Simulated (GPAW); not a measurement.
# PbSe (Clausthalite): convergence and level of theory in optics

Aim: to see which settings the spectrum of PbSe (Clausthalite) depends on, and what each costs.

Main program and level: GPAW 26.7.0; DFT, PBE, plane-wave PAW (GPAW data sets), scalar-relativistic, RPA, optical limit.

## Step 1: The starting structure

Symmetry: Fm-3m, No. 225, cubic system. The conventional cell has a = 6.121 Å, b = 6.121 Å, c = 6.121 Å, α = 90.00°, β = 90.00°, γ = 90.00°. Pb has 6 Se at 3.06 Å nearest. Nearest to Se lie 6 Pb at 3.06 Å. Farther neighbours and most contacts between anions are not listed.

## Step 2: Ground state

First the ground state: is it a metal or has it a gap?

This step: DFT, PBE, plane-wave PAW (GPAW data sets), scalar-relativistic, ground state (GPAW 26.7.0).

gs.py

```python
from ase import Atoms
from ase.dft.bandgap import bandgap
from gpaw import GPAW, PW, FermiDirac

atoms = Atoms(['Pb', 'Se'],
              cell=[[0.000000000000, 3.060650000000, 3.060650000000],
                    [3.060650000000, 0.000000000000, 3.060650000000],
                    [3.060650000000, 3.060650000000, 0.000000000000]],
              scaled_positions=[[0.000000000000, 0.000000000000, 0.000000000000],
                                [0.500000000000, 0.500000000000, 0.500000000000]],
              pbc=[True, True, True])
atoms.calc = GPAW(mode=PW(500), xc='PBE', kpts={'size': (6, 6, 6), 'gamma': True},
                  occupations=FermiDirac(0.05), maxiter=150, txt='gs.txt')
print('energy (eV)', atoms.get_potential_energy())
print('Fermi level (eV)', atoms.calc.get_fermi_level())
print('valence electrons', atoms.calc.get_number_of_electrons())
print('gap (eV)', bandgap(atoms.calc, output=None)[0])
print('direct gap (eV)', bandgap(atoms.calc, direct=True, output=None)[0])
atoms.calc.write('gs.gpw')
```

On the command line:

```bash
OMP_NUM_THREADS=1 python gs.py
```

Numbers of over 12 decimals in the logs are rounded to 6 here.

Output:

```text
__  _  _
 | _ |_)|_||  |
 |__||  | ||/\| - 26.7.0

Versions:
  Python: 3.12.14
  ASE:    3.29.0
  Numpy:  2.5.5
  Scipy:  1.18.1
  Libxc:  7.0.0

Input parameters:
  mode=PW(ecut=500.0),
  kpts=MonkhorstPack(size=(6, 6, 6), gamma=True),
  maxiter=150,
  occupations=Occupations(name='fermi-dirac', width=0.05, fixmagmom=False),
  xc=XC(name='PBE')

Diagonalizing LCAO Hamiltonian
Converting LCAO to pw mode

[...]
|          2 |       -10.720 |     2.000 |
|          3 |       -10.720 |     2.000 |
[...]
|         11 |        10.792 |     0.000 |
|         12 |        10.792 |     0.000 |

Gap: 0.244 eV
Transition (v -> c):
  (s=0, k=15, n=9, [0.50, 0.50, 0.50]) -> (s=0, k=15, n=10, [0.50, 0.50, 0.50])
No difference between direct/indirect transitions

--- standard output ---
energy (eV) -8.396356
Fermi level (eV) 6.261444
valence electrons 20.0
gap (eV) 0.243829
direct gap (eV) 0.243829
[key lines of the parts left out:]
Converged in 8 steps
Free energy:      -8.396874
dipole moment: (-25.873335, -25.873335, -25.873335)  # |e|*Ang
```

Wall time 7.4 s (1 thread of Arm Neoverse V1, shared host); peak memory 0.14 GiB.

Read-outs, printed or worked out from the files:

- energy: -8.396 eV
- Fermi energy: 6.261 eV
- gap on the k-mesh: 0.2438 eV
- direct gap on the mesh: 0.2438 eV
- electrons: 20

There is a gap, 0.24 eV on this mesh (points off the mesh can give less), so no carriers' term is needed.

## Step 3: Bands for the response

The response needs many more empty bands than the density does.

This step: DFT, PBE, plane-wave PAW (GPAW data sets), scalar-relativistic, bands at fixed density (GPAW 26.7.0).

nscf.py

```python
from ase.dft.bandgap import bandgap
from gpaw import GPAW, FermiDirac

calc = GPAW('gs.gpw').fixed_density(kpts={'size': (10, 10, 10), 'gamma': True}, nbands=45, convergence={'bands': 39},
                                    occupations=FermiDirac(0.001), txt='nscf.txt')
print('gap (eV)', bandgap(calc, output=None)[0])
print('direct gap (eV)', bandgap(calc, direct=True, output=None)[0])
print('top band over the Fermi level (eV)', min(calc.get_eigenvalues(kpt=k)[38] for k in range(len(calc.get_ibz_k_points()))) - calc.get_fermi_level())
calc.write('full.gpw', mode='all')
```

On the command line:

```bash
OMP_NUM_THREADS=1 python nscf.py
```

Output:

```text
Diagonalizing LCAO Hamiltonian
Converting LCAO to pw mode
convergence criteria:
- Maximum integral of absolute [eigenst]ate change: 4e-08 eV^2 / valence electron
maximum number of iterations: 150

SCF iterations
|iter     |      energy | eigst |  dens |
|iter:   1||             | +3.66 |       |
|iter:   2||             | +2.27 |       |
|iter:   3||             | +1.38 |       |
[...]
|iter:  16||             | -6.99 |       |
|iter:  17||             | -7.31 |       |
|iter:  18||             | -7.61c|       |
SCF steps: 18
  __  _  _
 | _ |_)|_||  |
 |__||  | ||/\| - 26.7.0

Versions:
  Python: 3.12.14
  ASE:    3.29.0
  Numpy:  2.5.5
  Scipy:  1.18.1
  Libxc:  7.0.0

Input parameters:
  mode=PW(ecut=500.0),
  convergence={'bands': 39},
  gpts=array([24, 24, 24]),
  kpts=MonkhorstPack(size=(10, 10, 10), gamma=True),
  maxiter=150,
  nbands=45,
  occupations=Occupations(name='fermi-dirac', width=0.001, fixmagmom=False),
  parallel={},
  xc=XC(name='PBE')

--- standard output ---
gap (eV) 0.243829
direct gap (eV) 0.243829
top band over the Fermi level (eV) 29.402686
```

Wall time 1.8 min (1 thread); peak memory 0.21 GiB.

## Step 4: Dielectric function, RPA

Transitions between filled and empty bands, summed over the zone, give the optical response, so mesh, band count and broadening shape it.

The induced potential is part of this response.

This step: DFT, PBE, plane-wave PAW (GPAW data sets), scalar-relativistic, RPA, optical limit (GPAW 26.7.0).

df.py

```python
from gpaw.response.df import DielectricFunction

df = DielectricFunction('full.gpw', frequencies={'type': 'nonlinear', 'domega0': 0.03, 'omega2': 8},
                        ecut=60,
                        eta=0.1,
                        nbands=39,
                        txt='df.txt')
for direction in ['x']:
    df.get_dielectric_function(xc='RPA', direction=direction, filename=f'df_{direction}.csv')
```

On the command line:

```bash
OMP_NUM_THREADS=1 python df.py
```

Output:

```text
Using integrator: PointIntegrator
NonLinearFrequencyDescriptor(from 0.000 to 49.845 eV, 465 points)
Nonperiodic BCs:  [False False False]
Using integrator: PointIntegrator
NonLinearFrequencyDescriptor(from 0.000 to 49.845 eV, 465 points)
Nonperiodic BCs:  [False False False]

Calculating chi0 body with:
    Ground state adapter containing:
    Number of spins: 1
    Number of kpoints: 1000
    Number of irreducible kpoints: 47
    Number of completely occupied states: 10
    Number of partially occupied states: 10

    Linear response parametrization:
    q_c: [0.0, 0.0, 0.0]
[...]
Calculating chi0 optical extensions with:
    Ground state adapter containing:
    Number of spins: 1
    Number of kpoints: 1000
    Number of irreducible kpoints: 47
    Number of completely occupied states: 10
    Number of partially occupied states: 10

    Linear response parametrization:
    Number of frequency points: 465
    Planewave cutoff: 60.0
    Number of bands: 39
    Number of planewaves: 59
    Broadening (eta): 0.1
Integrating chi0 head and wings.

Symmetries of q_c:
    Direct symmetries (Uq -> q): 48
    Indirect symmetries (TUq -> q): 0
In total 48 allowed symmetries.

47 groups of equivalent kpoints. 95.3% reduction.

Integral kind: spectral function wings
```

The job ended after 13 s (1 thread; peak memory 0.3 GiB).

Read-outs, printed or worked out from the files:

```
electronic dielectric constant ε∞, mean over x, y and z (by symmetry where fewer were run) : 28.82
centre of weight of the strongest loss peak in the window                                  : 15.13 eV
```

The Im ε, E ∥ x has structure finer than the step of the table below, so its rows give means over 0.5 eV, whole bins alone (the curve runs from 0 to 21.9 eV). Peaks (eV: height): 0.24: 12.2, 2.39: 60.8.

Sum at mesh points, not converged in k; values under the direct gap are tails of Lorentzian lines. Table of Im ε, E ∥ x by photon energy; means over each step:

| photon energy (eV) | Im ε, E ∥ x |
| --- | --- |
| 0.5 | 3.63 |
| 1.0 | 4.01 |
| 1.5 | 10.8 |
| 2.0 | 21.1 |
| 2.5 | 43.3 |
| 3.0 | 17.9 |
| 3.5 | 17.5 |
| 4.0 | 7.69 |
| 4.5 | 4.90 |
| 5.0 | 3.47 |
| 5.5 | 2.96 |
| 6.0 | 2.36 |
| 6.5 | 2.36 |
| 7.0 | 2.41 |
| 7.5 | 2.38 |
| 8.0 | 2.83 |
| 8.5 | 2.38 |
| 9.0 | 1.95 |
| 9.5 | 1.60 |
| 10.0 | 1.61 |
| 10.5 | 1.27 |
| 11.0 | 1.26 |
| 11.5 | 1.13 |
| 12.0 | 1.06 |
| 12.5 | 0.950 |
| 13.0 | 1.03 |
| 13.5 | 0.823 |
| 14.0 | 0.562 |
| 14.5 | 0.475 |
| 15.0 | 0.353 |
| 15.5 | 0.324 |
| 16.0 | 0.303 |
| 16.5 | 0.304 |
| 17.0 | 0.273 |
| 17.5 | 0.288 |
| 18.0 | 0.452 |
| 18.5 | 0.660 |
| 19.0 | 0.616 |
| 19.5 | 0.627 |
| 20.0 | 0.499 |
| 20.5 | 0.440 |
| 21.0 | 0.536 |
| 21.5 | 0.486 |

## Step 5: ALDA kernel

ALDA on top of RPA lets exchange and correlation respond too.

This step: DFT, PBE, plane-wave PAW (GPAW data sets), scalar-relativistic, linear-response TDDFT with the ALDA kernel, optical limit (GPAW 26.7.0).

df.py, as its differences from that of step 4:

```diff
@@ -8,2 +8,2 @@
 for direction in ['x']:
-    df.get_dielectric_function(xc='RPA', direction=direction, filename=f'df_{direction}.csv')
+    df.get_dielectric_function(xc='ALDA', direction=direction, filename=f'df_{direction}.csv')
```

On the command line:

```bash
OMP_NUM_THREADS=1 python df.py
```

Output:

```text
Using integrator: PointIntegrator
NonLinearFrequencyDescriptor(from 0.000 to 49.845 eV, 465 points)
Nonperiodic BCs:  [False False False]
Using integrator: PointIntegrator
NonLinearFrequencyDescriptor(from 0.000 to 49.845 eV, 465 points)
Nonperiodic BCs:  [False False False]

Calculating chi0 body with:
    Ground state adapter containing:
    Number of spins: 1
    Number of kpoints: 1000
    Number of irreducible kpoints: 47
    Number of completely occupied states: 10
    Number of partially occupied states: 10

    Linear response parametrization:
    q_c: [0.0, 0.0, 0.0]
[...]
Calculating chi0 optical extensions with:
    Ground state adapter containing:
    Number of spins: 1
    Number of kpoints: 1000
    Number of irreducible kpoints: 47
    Number of completely occupied states: 10
    Number of partially occupied states: 10

    Linear response parametrization:
    Number of frequency points: 465
    Planewave cutoff: 60.0
    Number of bands: 39
    Number of planewaves: 59
    Broadening (eta): 0.1
Integrating chi0 head and wings.

Symmetries of q_c:
    Direct symmetries (Uq -> q): 48
    Indirect symmetries (TUq -> q): 0
In total 48 allowed symmetries.

47 groups of equivalent kpoints. 95.3% reduction.

Integral kind: spectral function wings
```

Run time: 16 s. Hardware: 1 thread; peak memory 0.86 GiB.

Numbers from this step:

| Property | Result |
| --- | --- |
| electronic dielectric constant ε∞, mean over x, y and z (by symmetry where fewer were run) | 29.62 |
| centre of weight of the strongest loss peak in the window | 15.15 eV |

The Im ε has structure finer than the step of the table below, so its rows give means over 1 eV, whole bins alone (the curve runs from 0 to 21.9 eV). Peaks (eV: height): base run 0.2: 12.2, 2.4: 60.8; ALDA kernel 0.2: 12.3, 2.4: 63.7.

The runs together. Im ε against photon energy; means over each step:

| photon energy (eV) | base run | ALDA kernel |
| --- | --- | --- |
| 1 | 5.05 | 5.28 |
| 2 | 27.1 | 28.9 |
| 3 | 21.3 | 21.6 |
| 4 | 9.30 | 8.94 |
| 5 | 3.73 | 3.65 |
| 6 | 2.50 | 2.56 |
| 7 | 2.32 | 2.54 |
| 8 | 2.66 | 2.94 |
| 9 | 1.97 | 2.07 |
| 10 | 1.51 | 1.61 |
| 11 | 1.21 | 1.29 |
| 12 | 1.10 | 1.14 |
| 13 | 0.983 | 0.954 |
| 14 | 0.574 | 0.522 |
| 15 | 0.378 | 0.364 |
| 16 | 0.302 | 0.296 |
| 17 | 0.280 | 0.293 |
| 18 | 0.461 | 0.519 |
| 19 | 0.633 | 0.650 |
| 20 | 0.518 | 0.505 |
| 21 | 0.510 | 0.519 |

ε∞ goes from 28.8 to 29.6 and the centre of weight of the strongest loss peak hardly moves (15.13 to 15.15 eV), at about the same cost with the bands' step included (this step alone took 16 s, against 13 s).

## Step 6: Summary of results

| Quantity | Value |
| --- | --- |
| electronic dielectric constant ε∞, mean over x, y and z (by symmetry where fewer were run) (RPA) | 28.8 |
| centre of weight of the strongest loss peak in the window, first axis | 15.1 eV |

What this shows: ε∞ moves in “ALDA kernel” (+3 %). On the mesh the gap is 0.24 eV and the least direct gap 0.24 eV. In the base spectrum excitons and phonon-assisted transitions are missing; PBE gaps are as a rule too small, which pulls the onset down and ε∞ up, while the missing spin-orbit coupling works the other way with such heavy atoms. Spin-orbit coupling is left out although heavy atoms are present. The gap is small and seen on the mesh alone; bands may touch between the points, and no carriers' term was added. In the base run the sum runs over mesh points 0.18 Å⁻¹ apart with no interpolation, so peaks are partly noise of the mesh; over so small a direct gap single mesh points weigh heavily, so ε∞, n and their changes from run to run can be far off.

[Machine, clock and banner lines and Python warnings are left out of the logs.]

[Logs are printed without paths, hosts, clocks, repeated set-up lines and the standing remarks that a program may print on its own settings, such as how far it seeks lower states.]

[Hosts, paths, dates, database ids (printed as entryN), source tags and the programs' standing remarks are cut or masked in the printed files.]
